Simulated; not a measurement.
# Charge state −3 of N_i (6-fold void) in GaN (F-43m), part 2 of 2

One charge state (−3) of a self-interstitial in GaN (F-43m), run in a cell of 54 host atoms with 1 N put in.

Plane-wave PAW DFT, r2SCAN and HSE06; relaxation and single points of a defect supercell at fixed charge in a uniform background.

So far. Step 3 (Levels and charges at this geometry): Under r2SCAN at the first k-point of a 2×2×2 shifted mesh, the highest filled state is spin up, spread over 52 of 55 atoms, and the lowest empty one, 0.27 eV below it, is spin down, spread over 6 of 55 atoms.

### Step 4. Levels and charges at this geometry, HSE06

Level of this step: plane-wave PAW DFT, HSE06; single point of a supercell at fixed charge in a uniform background; PAW set soft_1.

Exact exchange opens the gap and lessens the self-interaction that spreads bound carriers; this run is a single point, since a relaxation would cost many times more. This run also reports how far each state near the gap is spread, and the spin density at the nuclei.

qm3_M2.hybm/input.yaml reads:

```yaml
crystal:
  checkpoint: "../qm3_M2.relax.run"
  host: checkpoint
total_charge: -3
basis:
  ecutwfc: 420
  xc_grid: 2
hamiltonian:
  xc: hse06
  pseudopotentials: { kind: paw, paw: { folder: soft_1 } }
kpoints:
  mp_grid: { grid: [2, 2, 2], shift: [0.5, 0.5, 0.5] }
magnetization:
  spin_polarized: true
  initial_magnetization: 2
  spin_locking: { lock_magnetization: hard }
scf:
  occupations: { method: fixed }
  max_iter: 80
output:
  forces: true
  charged_corrections:
    epsilon: 6.0
    static_epsilon: 10.56
    defect_position: [0.208333, 0.875, 0.708333]
  eigenvalues: true
  eigenstates: { localisation: true }
  efg: {}
checkpoint:
  write: "../qm3_M2.hybm.run"
  compress: false
  write_wavefunctions: false
  write_every: 100000
```

Command:

```console
$ dft run input.yaml --threads 32 --pin off --max-ram 84787MiB --backend cuda --events-out ev --progress --plain --runs-dir out --max-vram 78GiB
```

Numbers of over 12 decimals in the logs are rounded to 6 here.

What it wrote:

```text
[...]
davidson cushion auto → on  (no smearing: the cushion is to keep the highest requested band from converging to the state above it; pin scf.eigensolver.cushion to override)
[...]
Crystal: 55 atoms, lattice volume = 614.353 Å³
Basis set: ecut = 420 eV, 12039 PW (Γ), exchange–correlation on 128×128×128 points (8 copies of the dense FFT grid, shifted against one another)
Bands: 303, of which v1, the nominal top of the filled ones, is band 247 counted from 1 (246 counted from 0)
Symmetry: 1 space group operations
[...]
k-points: 4 of 8 (time reversal used)
[...]
Starting moments: Σ|m| = 2 μB on 3 of 55 sites
[...]
iter 1 solved again at ethr=1.36e-2 eV; its pass at ethr=1.00e-1 eV (dr2=6.73e1 eV) is discarded
[...]
Absolute magnetization: 2.1253 μB (∫|ρ↑−ρ↓|, with the PAW one-centre terms)
[...]
Per-site moments (μB) at R_I (Å): [(0.00216936, 0.766933), (0.015343, 0.795949), (0.00201804, 0.766910), [... 6 left out ...]
Free energy (F): -112886.694878 eV
Frozen-core exchange: fock
[...]
Internal energy: -112886.694878 eV  (E = F + TS)
E sigma→0 (E₀):  -112886.694878 eV
Fermi energy:    12.922286 (↑ 13.442813, ↓ 10.447460) eV
[...]
--- Forces (eV/Å), atoms counted from 1 ---
  atom   1  Ga     0.00201706     0.01120330    -0.01417614
  atom   2  N      0.01622689    -0.01057884    -0.00130504
  [... 2 atoms left out ...]
  atom   5  Ga     0.03323285    -0.03150379    -0.02559268
  atom   6  N     -0.05995602     0.00364039    -0.00226557
  [... 49 more lines of this table ...]
  max |Σ_I F_I| component: 5.43e-5 eV/Å
[...]
E_corr1          = +3.669272  (monopole, q²α_M/2εL)
[...]
--- Band table (eV; the first three rows and the last of 8) ---
[...]
[key lines of the parts left out:]
Magnetization: 2.0000 μB (248.0000 up, 246.0000 down)
```

Wall time 33 s (1 × NVIDIA GB200 with 32 threads of Arm Neoverse V2, shared host); peak memory 4.1 GiB; 4.3 min of CPU time.

Under HSE06 at a 2×2×2 shifted mesh the largest force component on this structure is 0.14 eV/Å, so it isn't at rest in these settings.

Under HSE06 at the first k-point of a 2×2×2 shifted mesh, the highest filled state is spin up, spread over 52 of 55 atoms, and the lowest empty one, 0.01 eV below it, is spin down, spread over 6 of 55 atoms.

The largest moments in the atoms' spheres: N55 0.46, N18 0.16, N22 0.16, N40 0.02, N28 0.02, N26 0.02 μB.

Isotropic hyperfine couplings from the contact spin densities (Fermi contact term with core polarisation, no dipolar part), the largest:

```tsv
atom	isotope	distance from the centre (Å)	contact spin density (e/Å³)	A (MHz)
Ga43	69Ga	5.37	1.14	90.9
Ga45	69Ga	6.20	1.10	87.9
Ga49	69Ga	5.37	1.09	87.0
Ga7	69Ga	5.37	1.09	87.0
Ga37	69Ga	4.34	0.894	71.3
```

From the caveats of place-levels on the HSE06 run of this state at a 2×2×2 shifted mesh, each cut to its opening words:

- charge −3 (2 μB): how wide its charge is, is not read beside other atoms or cores, and a band state would take no correction
- charge −3 (2 μB): the far atoms show a dipole or second moment of the defect's charge, for which the correction takes or leaves out 0.074 eV: further moments aren't read, and [...]
- charge −3 (2 μB): its displacements don't fall off away from the defect: farther atoms stand 0.02 Å off the host's places
- charge −3 (2 μB): it set out from the moments of a save, which an earlier run chose
- charge −3 (2 μB): its moments are held at its close (magnetization.spin_locking), by a field of 0.456 eV a Bohr magneton, and its energy and levels are of the state that this [...]
- charge −3 (2 μB): flagged: stability check not made

### Step 5. Summary of results

| Item | Value |
| --- | --- |
| charge | −3 |
| total moment | 2.00 μB, locked in the input |
| energy over the lowest state of this charge, uncorrected | 1.68 eV |
| energy gained in the first finished relaxation of this state as set up | 6.72 eV, from the start as set up |
| largest displacement from the places given at the start (r2SCAN) | 0.96 Å |
| neighbours of N55 (r2SCAN) | Ga 1.88, Ga 1.88, Ga 1.88, Ga 1.88, N 2.34, N 2.35 Å |
| highest filled state at the first k-point (r2SCAN, 2×2×2 shifted mesh) | spin up, spread over 52 of 55 atoms |
| lowest empty state at the first k-point (r2SCAN, 2×2×2 shifted mesh) | 0.27 eV below it, spin down, spread over 6 of 55 atoms |
| largest moment in an atom's sphere (r2SCAN, 2×2×2 shifted mesh) | 0.45 μB on N55, 1.0 Å from the centre |
| highest filled state at the first k-point (HSE06, 2×2×2 shifted mesh) | spin up, spread over 52 of 55 atoms |
| lowest empty state at the first k-point (HSE06, 2×2×2 shifted mesh) | 0.01 eV below it, spin down, spread over 6 of 55 atoms |
| largest moment in an atom's sphere (HSE06, 2×2×2 shifted mesh) | 0.46 μB on N55, 1.0 Å from the centre |

In words: At charge −3 the cell relaxes by 6.72 eV from its start (a figure that depends in part on that start) in its first finished relaxation; after the last one (r2SCAN) atoms stand up to 0.96 Å from the places given at the start; at the first k-point (r2SCAN, 2×2×2 shifted mesh) the highest filled state is spread over 52 of 55 atoms and the lowest empty one lies 0.27 eV below it. place-levels (HSE06) holds charge −3 at 0 μB (lowest) and 2 μB (1.35 eV over the lowest), and puts (−2/−3) at 3.76 eV (with band filling) (no change of the lowest state) above the valence top, with a gap of 3.00 eV. Another run of this charge, with another spin or start, lies 1.68 eV lower under HSE06 at a 2×2×2 shifted mesh, so this is not the ground state. The energy fell by 6.725 eV from the randomly displaced start; against the sites as typed, N55 ends farthest off, by 0.96 Å, once the mean shift is taken out. N55 ends 0.95 Å from where it was put, so the defect's name tells the start alone. Limits (r2SCAN results): r2SCAN makes the gap too small and tends to spread out bound carriers.

[Logs are printed without paths, hosts, clocks, repeated set-up lines and the standing remarks that a program may print on its own settings, such as how far it seeks lower states.]

[Hosts, paths, dates, database ids (printed as entryN), source tags and the programs' standing remarks are cut or masked in the printed files.]

[A defect's name tells the site on which it was built; relaxed atoms can leave that site.]

[For some hosts the program warned that the k-mesh of the response run may be too coarse for force constants and the static dielectric constant; such warnings are not shown here.]
